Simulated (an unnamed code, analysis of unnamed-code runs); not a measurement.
# A hop of Cu in SrClF (P4/nmm), charge 0, part 3 of 3

Wanted: path and barrier of a jump of Cu in SrClF (P4/nmm) at charge 0. The case: Cu_i hop between interstitial places, in a cell of 48 host atoms with 1 Cu put in.

unnamed code; plane-wave PAW DFT, LDA; nudged elastic band between two relaxed defect structures.

So far: Set-up; Relaxation of the start point, charge 0; Relaxation of the end point, charge 0.

**4. Nudged elastic band, charge 0**

5 movable images are laid between the ends on straight lines. Each image feels the true force across the path and a spring force along it. The highest image is set to climb to the top of the path.

This step: plane-wave PAW DFT, LDA; nudged elastic band between two relaxed defect structures.

The input, q0_M1.neb/input.yaml:

```yaml
crystal:
  lattice:
    - [8.03625778, 0.0, 0.0]
    - [0.0, 8.03625778, 0.0]
    - [0.0, 0.0, 13.59642757]
  atoms:
    - { symbol: Sr, position: [-0.00521467, 0.25019992, 0.40446736] }
    - { symbol: Sr, position: [0.24990212, -0.00490991, 0.09534889] }
    - { symbol: Cl, position: [0.24990269, -0.02045205, 0.32256112] }
    - { symbol: Cl, position: [-0.02078754, 0.25021826, 0.17726859] }
    - { symbol: F, position: [0.2499063, 0.25020782, -0.00034279] }
    - { symbol: F, position: [-0.00036695, -0.00030554, -0.00225796] }
    - { symbol: Sr, position: [-0.00026482, 0.25020896, 0.89728534] }
    - { symbol: Sr, position: [0.24990351, 4.415e-05, 0.60253066] }
    - { symbol: Cl, position: [0.24990565, 0.00110125, 0.82165346] }
    - { symbol: Cl, position: [0.00080631, 0.25021736, 0.6781683] }
    - { symbol: F, position: [0.2499033, 0.25021684, 0.50015981] }
    - { symbol: F, position: [-0.00061819, -6.574e-05, 0.50207642] }
    - { symbol: Sr, position: [-0.0029797, 0.75020772, 0.40066449] }
    - { symbol: Sr, position: [0.24990187, 0.50532176, 0.09534001] }
    - { symbol: Cl, position: [0.24990199, 0.5209277, 0.32253873] }
    - { symbol: Cl, position: [-0.00187823, 0.75020848, 0.17568918] }
    - { symbol: F, position: [0.24990098, 0.75021286, -0.00557868] }
    - { symbol: F, position: [-0.0003686, 0.50072966, -0.00225919] }
    - { symbol: Sr, position: [-0.00137574, 0.75021071, 0.89566106] }
    - { symbol: Sr, position: [0.24990348, 0.50038764, 0.60253251] }
    - { symbol: Cl, position: [0.24990583, 0.499298, 0.82165497] }
    - { symbol: Cl, position: [0.00029148, 0.75021719, 0.67874655] }
    - { symbol: F, position: [0.2499022, 0.75021001, 0.50441655] }
    - { symbol: F, position: [-0.00061914, 0.50047697, 0.50208047] }
    - { symbol: Sr, position: [0.50502722, 0.25020031, 0.40447805] }
    - { symbol: Sr, position: [0.74990623, -0.00266907, 0.09915615] }
    - { symbol: Cl, position: [0.74989991, -0.0015665, 0.32413017] }
    - { symbol: Cl, position: [0.52061663, 0.25021841, 0.17726594] }
    - { symbol: F, position: [0.74991003, 0.25021086, -0.00460655] }
    - { symbol: F, position: [0.50017638, -0.00030693, -0.00225719] }
    - { symbol: Sr, position: [0.50007662, 0.25020887, 0.89728728] }
    - { symbol: Sr, position: [0.74990565, -0.0010712, 0.604162] }
    - { symbol: Cl, position: [0.74990404, 0.00058268, 0.82107306] }
    - { symbol: Cl, position: [0.49900042, 0.25021797, 0.6781666] }
    - { symbol: F, position: [0.74990919, 0.25019512, 0.50540149] }
    - { symbol: F, position: [0.5004261, -6.755e-05, 0.50207969] }
    - { symbol: Sr, position: [0.50278253, 0.7502077, 0.40066472] }
    - { symbol: Sr, position: [0.74990552, 0.50309296, 0.09915712] }
    - { symbol: Cl, position: [0.74990013, 0.50200817, 0.32413942] }
    - { symbol: Cl, position: [0.50168849, 0.75020839, 0.17568898] }
    - { symbol: F, position: [0.74990405, 0.7502124, -0.00428894] }
    - { symbol: F, position: [0.50017807, 0.50073126, -0.00225833] }
    - { symbol: Sr, position: [0.50118276, 0.75021109, 0.89566207] }
    - { symbol: Sr, position: [0.74990578, 0.50148848, 0.60415851] }
    - { symbol: Cl, position: [0.74990408, 0.49981655, 0.82107193] }
    - { symbol: Cl, position: [0.49951253, 0.75021726, 0.67874775] }
    - { symbol: F, position: [0.74990226, 0.75020659, 0.50410997] }
    - { symbol: F, position: [0.50042708, 0.50047937, 0.50208305] }
    - { symbol: Cu, position: [0.24993457, 0.25025984, 0.24991602] }
basis:
  ecutwfc: 420
  xc_grid: 2
hamiltonian:
  xc: lda
kpoints:
  mp_grid: { grid: [1, 1, 1] }
magnetization:
  spin_polarized: true
  initial_magnetization: 1
  spin_locking: { lock_magnetization: hard }
scf:
  occupations: { method: fixed }
  max_iter: 150
output:
  forces: true
neb:
  images: 5
  f_tol: 0.05
  climbing: true
  initial_path: linear
  max_iterations: 45
  order_check: false
  optimiser: fire
  final_atoms:
    - { symbol: Sr, position: [0.00020106, 0.25579882, 0.40450745] }
    - { symbol: Sr, position: [0.25547074, 0.00048697, 0.0953188] }
    - { symbol: Cl, position: [0.27100837, 0.00051555, 0.32256877] }
    - { symbol: Cl, position: [0.00020114, 0.27132758, 0.1772644] }
    - { symbol: F, position: [0.25077393, 0.25077169, -0.0022994] }
[... 5 atom lines left out ...]
    - { symbol: F, position: [0.2504735, 0.25109037, 0.50212555] }
    - { symbol: F, position: [0.00020011, 0.00051713, 0.50002195] }
[... 2 atom lines left out ...]
    - { symbol: Cl, position: [0.25205403, 0.50050872, 0.32414393] }
    - { symbol: Cl, position: [0.00020278, 0.72971485, 0.17724544] }
[... 10 atom lines left out ...]
    - { symbol: Cl, position: [0.7294002, 0.00051804, 0.32256657] }
    - { symbol: Cl, position: [0.50020135, 0.25235014, 0.1756786] }
[... 20 atom lines left out ...]
    - { symbol: Cu, position: [0.00021016, 0.00055226, 0.24991034] }
```

Started as:

```
dft run input.yaml --threads 4 --pin off --max-ram 7536MiB --backend cpu --events-out ev --progress --plain --runs-dir out
```

Numbers of over 12 decimals in the logs are rounded to 6 here.

The program printed:

```text
[...]
Warning: neb: disabling space-group detection — the band's intermediate images generally break the endpoint symmetry, so no spatial operation reduces the k-mesh or symmetrises the density, except that a semilocal band can use its path's symmetry ahead of [...]
[...]
parallel-image band execution: 4 concurrent image workers
NEB image 0
Crystal: 49 atoms, lattice volume = 878.077 Å³
Basis set: ecut = 420 eV, 17213 PW (Γ), exchange–correlation on 108×108×192 points (8 copies of the dense FFT grid, shifted against one another)
Bands: 251, of which v1, the nominal top of the filled ones, is band 202 counted from 1 (201 counted from 0)
Symmetry: 1 space group operations
k-points: 1
[...]
Starting moments: Σ|m| = 1 μB on 49 of 49 sites
[...]
SCF iter   1: F=—  HF=-91252.083253 eV  |F-HF|=—  |Δ(HF+E_count)|=         —  Δρ=9.31e-2 (↑8.91e-2 ↓9.31e-2)  dr2=3.32e2  dr2_m=1.97e-1  M=1.000 μB ∫|m|=1.054 μB  β_m=0.30  ethr=3.10e-3  ⟨swp⟩=6.0  Hψ=2138  notcnv=0  defer=94
[...]
SCF iter  14: F=-91181.566798 eV  HF=-91181.566798 eV  |F-HF|=3.72e-8  |Δ(HF+E_count)|=   5.08e-8  Δρ=1.36e-6 (↑1.33e-6 ↓1.36e-6)  dr2=4.22e-8  dr2_m=3.57e-11  M=1.000 μB ∫|m|=1.030 μB  ethr=2.48e-11  ⟨swp⟩=3.0  Hψ=1346  notcnv=0
SCF 1 converged in 14 iterations: F = -91181.566798 eV  dr2 = 4.22e-8
[...]
NSCF: frozen V_eff on 1 k-points
NEB image 6
SCF iter   1: F=—  HF=-91252.062792 eV  |F-HF|=—  |Δ(HF+E_count)|=         —  Δρ=9.30e-2 (↑8.90e-2 ↓9.30e-2)  dr2=3.32e2  dr2_m=1.67e-1  M=1.000 μB ∫|m|=1.053 μB  β_m=0.30  ethr=3.10e-3  ⟨swp⟩=6.0  Hψ=2164  notcnv=0  defer=94
[...]
SCF iter  14: F=-91181.566800 eV  HF=-91181.566800 eV  |F-HF|=1.61e-8  |Δ(HF+E_count)|=   3.06e-8  Δρ=1.02e-6 (↑1.00e-6 ↓1.02e-6)  dr2=2.36e-8  dr2_m=2.56e-11  M=1.000 μB ∫|m|=1.030 μB  ethr=2.48e-11  ⟨swp⟩=4.0  Hψ=1327  notcnv=0
SCF 2 converged in 14 iterations: F = -91181.566800 eV  dr2 = 2.36e-8
[...]
NEB end point (image 0): max|allowed force component| = 5.822e-3 eV/Å (the criterion of neb.relax_end_points is 1.000e-2)
NEB end point (image 6): max|allowed force component| = 8.533e-3 eV/Å (the criterion of neb.relax_end_points is 1.000e-2)
NEB image 1
SCF iter   1: F=—  HF=-91251.299197 eV  |F-HF|=—  |Δ(HF+E_count)|=         —  Δρ=9.31e-2 (↑8.92e-2 ↓9.31e-2)  dr2=3.36e2  dr2_m=1.17e-1  M=1.000 μB ∫|m|=1.053 μB  β_m=0.30  ethr=3.10e-3  ⟨swp⟩=7.0  Hψ=2524  notcnv=0  defer=94
[...]
SCF iter  14: F=-91181.138310 eV  HF=-91181.138310 eV  |F-HF|=2.49e-8  |Δ(HF+E_count)|=   3.87e-8  Δρ=1.04e-6 (↑1.02e-6 ↓1.04e-6)  dr2=2.46e-8  dr2_m=1.24e-11  M=1.000 μB ∫|m|=1.034 μB  ethr=2.48e-11  ⟨swp⟩=4.5  Hψ=1326  notcnv=0
SCF 3 converged in 14 iterations: F = -91181.138310 eV  dr2 = 2.46e-8
NEB image 2
SCF iter   1: F=—  HF=-91249.125864 eV  |F-HF|=—  |Δ(HF+E_count)|=         —  Δρ=8.98e-2 (↑8.93e-2 ↓8.98e-2)  dr2=3.16e2  dr2_m=4.39e-2  M=1.000 μB ∫|m|=1.034 μB  β_m=0.30  ethr=3.10e-3  ⟨swp⟩=7.0  Hψ=1998  notcnv=0  defer=92
[...]
SCF iter  14: F=-91179.880572 eV  HF=-91179.880572 eV  |F-HF|=6.45e-8  |Δ(HF+E_count)|=   4.61e-8  Δρ=1.64e-6 (↑1.64e-6 ↓1.60e-6)  dr2=5.67e-8  dr2_m=1.22e-11  M=1.000 μB ∫|m|=1.047 μB  ethr=2.48e-11  ⟨swp⟩=2.5  Hψ=1529  notcnv=0
SCF 4 converged in 14 iterations: F = -91179.880572 eV  dr2 = 5.67e-8
NEB image 3
SCF iter   1: F=—  HF=-91247.734275 eV  |F-HF|=—  |Δ(HF+E_count)|=         —  Δρ=8.91e-2 (↑8.91e-2 ↓8.85e-2)  dr2=3.07e2  dr2_m=3.19e-2  M=1.000 μB ∫|m|=1.033 μB  β_m=0.30  ethr=3.10e-3  ⟨swp⟩=7.0  Hψ=1992  notcnv=0  defer=92
[...]
SCF iter  13: F=-91179.017267 eV  HF=-91179.017267 eV  |F-HF|=9.52e-8  |Δ(HF+E_count)|=   4.89e-8  Δρ=1.98e-6 (↑1.98e-6 ↓1.90e-6)  dr2=8.36e-8  dr2_m=2.22e-11  M=1.000 μB ∫|m|=1.081 μB  ethr=2.48e-11  ⟨swp⟩=5.0  Hψ=1556  notcnv=0
SCF 5 converged in 13 iterations: F = -91179.017267 eV  dr2 = 8.36e-8
NEB image 4
SCF iter   1: F=—  HF=-91249.127128 eV  |F-HF|=—  |Δ(HF+E_count)|=         —  Δρ=8.98e-2 (↑8.93e-2 ↓8.98e-2)  dr2=3.16e2  dr2_m=4.38e-2  M=1.000 μB ∫|m|=1.034 μB  β_m=0.30  ethr=3.10e-3  ⟨swp⟩=7.0  Hψ=1998  notcnv=0  defer=92
[...]
SCF iter  14: F=-91179.882921 eV  HF=-91179.882921 eV  |F-HF|=6.30e-8  |Δ(HF+E_count)|=   4.54e-8  Δρ=1.62e-6 (↑1.62e-6 ↓1.58e-6)  dr2=5.53e-8  dr2_m=1.25e-11  M=1.000 μB ∫|m|=1.047 μB  ethr=2.48e-11  ⟨swp⟩=2.5  Hψ=1529  notcnv=0
SCF 6 converged in 14 iterations: F = -91179.882921 eV  dr2 = 5.53e-8
NEB image 5
SCF iter   1: F=—  HF=-91251.285179 eV  |F-HF|=—  |Δ(HF+E_count)|=         —  Δρ=9.31e-2 (↑8.92e-2 ↓9.31e-2)  dr2=3.35e2  dr2_m=1.13e-1  M=1.000 μB ∫|m|=1.055 μB  β_m=0.30  ethr=3.10e-3  ⟨swp⟩=7.0  Hψ=2524  notcnv=0  defer=94
[...]
SCF iter  14: F=-91181.139600 eV  HF=-91181.139600 eV  |F-HF|=4.00e-8  |Δ(HF+E_count)|=   4.44e-8  Δρ=1.35e-6 (↑1.32e-6 ↓1.35e-6)  dr2=4.01e-8  dr2_m=1.69e-11  M=1.000 μB ∫|m|=1.034 μB  ethr=2.48e-11  ⟨swp⟩=3.0  Hψ=1343  notcnv=0
SCF 7 converged in 14 iterations: F = -91181.139600 eV  dr2 = 4.01e-8
NEB iter   1: max|band force component| = 3.645e0 eV/Å  barrier→ = 2.5495 eV  barrier← = 2.5495 eV  Δτ_max = 0.0891 Å  (97 SCF iters)
  M     (μB):  +1.0000  +1.0000  +1.0000  +1.0000  +1.0000  +1.0000  +1.0000
  M_abs (μB):   1.0517   1.0477   1.0554   1.0810   1.0555   1.0476   1.0518
NEB image 1
[...]
Starting moments: Σ|m| = 1 μB on 49 of 49 sites; this step starts from the density that it was given
[...]
SCF iter   7: F=-91181.196659 eV  HF=-91181.196659 eV  |F-HF|=1.98e-9  |Δ(HF+E_count)|=   1.22e-8  Δρ=9.81e-7 (↑8.70e-7 ↓9.81e-7)  dr2=2.11e-8  dr2_m=2.06e-10  M=1.000 μB ∫|m|=1.033 μB  ethr=2.48e-11  ⟨swp⟩=4.0  Hψ=1517  notcnv=0
SCF 8 converged in 7 iterations: F = -91181.196659 eV  dr2 = 2.11e-8
NEB image 2
[...]
SCF iter   8: F=-91180.345919 eV  HF=-91180.345919 eV  |F-HF|=7.65e-9  |Δ(HF+E_count)|=   3.92e-8  Δρ=4.79e-7 (↑4.79e-7 ↓4.60e-7)  dr2=1.10e-8  dr2_m=5.50e-11  M=1.000 μB ∫|m|=1.045 μB  ethr=2.48e-11  ⟨swp⟩=2.5  Hψ=1658  notcnv=0
SCF 9 converged in 8 iterations: F = -91180.345919 eV  dr2 = 1.10e-8
NEB image 3
[...]
SCF iter   8: F=-91179.869156 eV  HF=-91179.869156 eV  |F-HF|=2.50e-8  |Δ(HF+E_count)|=   1.65e-7  Δρ=1.05e-6 (↑9.06e-7 ↓1.05e-6)  dr2=2.70e-8  dr2_m=1.04e-10  M=1.000 μB ∫|m|=1.085 μB  ethr=2.48e-11  ⟨swp⟩=4.5  Hψ=1520  notcnv=0
SCF 10 converged in 8 iterations: F = -91179.869156 eV  dr2 = 2.70e-8
NEB image 4
[...]
M     (μB):  +1.0000  +1.0000  +1.0000  +1.0000  +1.0000  +1.0000  +1.0000
  M_abs (μB):   1.0517   1.0489   1.0442   1.0868   1.0442   1.0490   1.0518
NEB image 0, for a test of the images' electronic states
iteration 14: the least curvature of the free energy that was read at this close is 0.905 (0.905 in the run's own bands): not negative
NEB image 3, for a test of the images' electronic states
[...]
NEB image 6, for a test of the images' electronic states
[...]
NEB image 0, for a test of the images' electronic states
[...]
SCF iter   9: F=-91181.566798 eV  HF=-91181.566798 eV  |F-HF|=1.51e-8  |Δ(HF+E_count)|=   3.69e-7  Δρ=1.64e-6 (↑1.57e-6 ↓1.64e-6)  dr2=6.60e-8  dr2_m=2.07e-10  M=1.000 μB ∫|m|=1.030 μB  ethr=2.48e-11  ⟨swp⟩=3.5  Hψ=1859  notcnv=0
SCF 104 converged in 9 iterations: F = -91181.566798 eV  dr2 = 6.60e-8
NEB image 3, for a test of the images' electronic states
[...]
SCF iter  11: F=-91180.445650 eV  HF=-91180.445650 eV  |F-HF|=1.93e-8  |Δ(HF+E_count)|=   6.61e-9  Δρ=8.24e-7 (↑8.24e-7 ↓7.81e-7)  dr2=2.64e-8  dr2_m=3.30e-10  M=1.000 μB ∫|m|=1.087 μB  ethr=2.48e-11  ⟨swp⟩=4.5  Hψ=1646  notcnv=0
SCF 105 converged in 11 iterations: F = -91180.445650 eV  dr2 = 2.64e-8
NEB image 3, for a test of the images' electronic states
[...]
SCF iter  11: F=-91180.445650 eV  HF=-91180.445650 eV  |F-HF|=1.89e-8  |Δ(HF+E_count)|=   7.13e-9  Δρ=8.24e-7 (↑8.24e-7 ↓7.96e-7)  dr2=2.58e-8  dr2_m=3.11e-10  M=1.000 μB ∫|m|=1.087 μB  ethr=2.48e-11  ⟨swp⟩=5.5  Hψ=1648  notcnv=0
SCF 106 converged in 11 iterations: F = -91180.445650 eV  dr2 = 2.58e-8
NEB image 6, for a test of the images' electronic states
[...]
SCF iter   9: F=-91181.566800 eV  HF=-91181.566800 eV  |F-HF|=1.57e-8  |Δ(HF+E_count)|=   3.66e-7  Δρ=1.64e-6 (↑1.56e-6 ↓1.64e-6)  dr2=6.66e-8  dr2_m=2.13e-10  M=1.000 μB ∫|m|=1.030 μB  ethr=2.48e-11  ⟨swp⟩=4.0  Hψ=1859  notcnv=0
SCF 107 converged in 9 iterations: F = -91181.566800 eV  dr2 = 6.66e-8
SCF converged after 7 iterations
[...]
Magnetization: 1.0000 μB (202.0000 up, 201.0000 down)
Absolute magnetization: 1.0868 μB (∫|ρ↑−ρ↓|, with the PAW one-centre terms)
[...]
Per-site moments (μB) at R_I (Å): [(0.00727228, 0.962724), (0.00727228, 0.962724), (0.00394569, 0.834931), [... 46 left out ...]
Free energy (F): -91180.445650 eV
[...]
Internal energy: -91180.445650 eV  (E = F + TS)
E sigma→0 (E₀):  -91180.445650 eV
Fermi energy:    10.540845 (↑ 10.540845, ↓ 5.810564) eV
[...]
--- Forces (eV/Å), atoms counted from 1 ---
  atom   1  Sr     0.00668589    -0.00664735    -0.00279973
  atom   2  Sr    -0.00665440     0.00668957     0.00280156
  atom   3  Cl    -0.00740936     0.00737353    -0.00207758
  atom   4  Cl     0.00757015    -0.00761571     0.00226676
  [... 6 atoms left out ...]
  atom  11  F     -0.00263434     0.00377069     0.00196019
  [... 3 atoms left out ...]
  atom  15  Cl    -0.00095291     0.00124597    -0.00031318
  atom  16  Cl     0.00094231    -0.00124253     0.00032094
  [... 10 atoms left out ...]
  atom  27  Cl    -0.00125244     0.00095147    -0.00031978
  atom  28  Cl     0.00123009    -0.00095792     0.00031588
  [... 20 atoms left out ...]
  atom  49  Cu    -0.00008594     0.00019112    -0.00012496
  max |Σ_I F_I| component: 3.71e-6 eV/Å
--- Band table (eV) ---
[...]
this run last wrote the band of iteration 21 to <dir>; this run last wrote the band within `neb.f_tol` of iteration 19 to <dir>
--- NEB band (7 images, 21 band iterations, 766 SCF iterations, 40 more in tests of the images' electronic states and relaxations of end points) ---
  forward barrier  = 1.121148 eV
  backward barrier = 1.121150 eV
  climbing image's point = of an order that was not read
  energies are F+E_penalty+E_count in eV, relative to image 0
  image     s (Å)  Δ vs image 0  max|band force component| (eV/Å)     M (μB)  M_abs (μB)
      0    0.0000      0.000000                                 —    +1.0000      1.0517
      1    0.5395      0.150467                          7.858e-3    +1.0000      1.0489
      2    1.0791      0.551607                          1.528e-2    +1.0000      1.0442
  *   3    1.6185      1.121148                          7.602e-3    +1.0000      1.0868
      4    2.1576      0.551957                          1.538e-2    +1.0000      1.0442
      5    2.6969      0.150863                          7.917e-3    +1.0000      1.0490
      6    3.2360     -0.000002                                 —    +1.0000      1.0518
  climbing-image geometry (image 3):
  cell:  # Å, volume = 878.0769 Å³
    - [8.03625778, 0.0, 0.0]
    - [0.0, 8.03625778, 0.0]
    - [0.0, 0.0, 13.59642757]
  atoms:
    - { symbol: Sr, position: [-0.011816, 0.262228, 0.417432] }
    - { symbol: Sr, position: [0.261921, -0.011509, 0.082388] }
    - { symbol: Cl, position: [0.271430, -0.021018, 0.334710] }
    - { symbol: Cl, position: [-0.021327, 0.271739, 0.165109] }
    - { symbol: F, position: [0.250466, 0.249871, -0.002182] }
    - { symbol: F, position: [0.000542, -5.404339962674425e-5, -0.002183] }
    - { symbol: Sr, position: [-0.000932, 0.251345, 0.896370] }
    - { symbol: Sr, position: [0.251039, -0.000625, 0.603450] }
    - { symbol: Cl, position: [0.250696, -0.000282, 0.823971] }
    - { symbol: Cl, position: [-0.000589, 0.251003, 0.675849] }
    - { symbol: F, position: [0.249564, 0.250773, 0.502003] }
    - { symbol: F, position: [-0.000360, 0.000849, 0.502004] }
    - { symbol: Sr, position: [-0.000647, 0.752968, 0.397750] }
    - { symbol: Sr, position: [0.250754, 0.497753, 0.102072] }
    - { symbol: Cl, position: [0.244648, 0.500321, 0.323693] }
    - { symbol: Cl, position: [0.005458, 0.750400, 0.176128] }
    - { symbol: F, position: [0.253381, 0.740425, -0.006728] }
    - { symbol: F, position: [-0.001471, 0.500758, -0.002179] }
    - { symbol: Sr, position: [-0.001018, 0.748228, 0.895878] }
    - { symbol: Sr, position: [0.251124, 0.502490, 0.603942] }
    - { symbol: Cl, position: [0.249426, 0.498173, 0.820322] }
    - { symbol: Cl, position: [0.000680, 0.752546, 0.679500] }
    - { symbol: F, position: [0.251578, 0.749962, 0.501999] }
    - { symbol: F, position: [-0.003275, 0.510294, 0.506548] }
    - { symbol: Sr, position: [0.497446, 0.251060, 0.397749] }
    - { symbol: Sr, position: [0.752660, -0.000341, 0.102071] }
    - { symbol: Cl, position: [0.750094, 0.005765, 0.323693] }
    - { symbol: Cl, position: [0.500014, 0.244955, 0.176128] }
    - { symbol: F, position: [0.749655, 0.251885, -0.002178] }
    - { symbol: F, position: [0.509987, -0.002968, -0.006728] }
    - { symbol: Sr, position: [0.502184, 0.251431, 0.895879] }
    - { symbol: Sr, position: [0.747922, -0.000711, 0.603942] }
    - { symbol: Cl, position: [0.752239, 0.000987, 0.820321] }
    - { symbol: Cl, position: [0.497867, 0.249733, 0.679499] }
    - { symbol: F, position: [0.740118, 0.253688, 0.506548] }
    - { symbol: F, position: [0.500452, -0.001164, 0.502000] }
    - { symbol: Sr, position: [0.507871, 0.742542, 0.400266] }
    - { symbol: Sr, position: [0.742235, 0.508178, 0.099555] }
    - { symbol: Cl, position: [0.750854, 0.499559, 0.322200] }
    - { symbol: Cl, position: [0.499252, 0.751161, 0.177620] }
    - { symbol: F, position: [0.749935, 0.751836, -0.002650] }
    - { symbol: F, position: [0.498576, 0.500479, -0.002649] }
    - { symbol: Sr, position: [0.503876, 0.746537, 0.892854] }
    - { symbol: Sr, position: [0.746231, 0.504182, 0.606967] }
    - { symbol: Cl, position: [0.750552, 0.499861, 0.821862] }
    - { symbol: Cl, position: [0.499555, 0.750858, 0.677959] }
    - { symbol: F, position: [0.751529, 0.750242, 0.502471] }
    - { symbol: F, position: [0.500172, 0.498883, 0.502470] }
    - { symbol: Cu, position: [0.125052, 0.125360, 0.249910] }
```

The job ended after 11 min (4 threads of Intel Xeon 6975P-C (Granite Rapids), shared host; peak memory 4.6 GiB; 30 min of CPU time).

Images along the path:

```tsv
image	path (Å)	energy (eV)	Cu49: x, y, z (Å)
0	0.000	0.0000	2.009, 2.011, 3.398
1	0.539	0.1505	1.702, 1.705, 3.398
2	1.079	0.5516	1.353, 1.355, 3.398
3	1.619	1.1211	1.005, 1.007, 3.398
4	2.158	0.5520	0.658, 0.660, 3.398
5	2.697	0.1509	0.308, 0.311, 3.398
6	3.236	0.0000	0.002, 0.004, 3.398
```

This step gave:

| Property | Result |
| --- | --- |
| free energy | -91180.4457 eV |
| total moment | 1 μB |
| integral of the absolute spin density | 1.087 μB |
| spin contamination | 6.47e-4 |
| barrier forward | 1.121 eV |
| barrier backward | 1.121 eV |
| end less start | -1.79e-6 eV |
| hop length | 2.838 Å |

Track of the atom that was set to move:

```tsv
image	x (Å)	y (Å)	z (Å)	nearest neighbour	distance (Å)
0	2.009	2.011	3.398	Cl	2.389
1	1.702	1.705	3.398	Cl	2.251
2	1.353	1.355	3.398	Cl	2.132
3	1.005	1.007	3.398	Cl	2.024
4	0.658	0.66	3.398	Cl	2.132
5	0.308	0.311	3.398	Cl	2.25
6	0.002	0.004	3.398	Cl	2.39
```

The band met its tolerance of 0.05 eV/Å after 21 iterations, with image 3 on top (the start counts as 0). Cu49, which moves farthest between the ends, has 4 Cl at 2.39 Å nearest at the start and 2 Cl at 2.02 Å at the top.

**5. What came out**

```
barrier forward                         : 1.12 eV
barrier backward                        : 1.12 eV
end less start                          : 0.00 eV
hop length                              : 2.84 Å
band iterations, as the log counts them : 21
```

The top of the band lies 1.12 eV above the start and 1.12 eV above the end, which are alike in energy and neighbours. With an assumed prefactor of 1e13 per second it gives one hop a second along this one path at about 430 K; whether such hops link up through the crystal wasn't checked. At the top Cu49 stands 2.02 Å from its nearest Cl, 0.36 Å closer than at the start. The order of the top as a saddle was not checked for all atoms, so a bent path could be lower. Keep in mind: sampling at the zone centre alone can move energies of charged and open-shell states by tenths of an eV or more in cells of this size; periodic copies of the defect are only 8.0 Å apart; LDA makes the gap too small and tends to spread out bound carriers.

[Logs are printed without paths, hosts, clocks, repeated set-up lines and the standing remarks that a program may print on its own settings, such as how far it seeks lower states.]

[Hosts, paths, dates, database ids (printed as entryN), source tags and the programs' standing remarks are cut or masked in the printed files.]
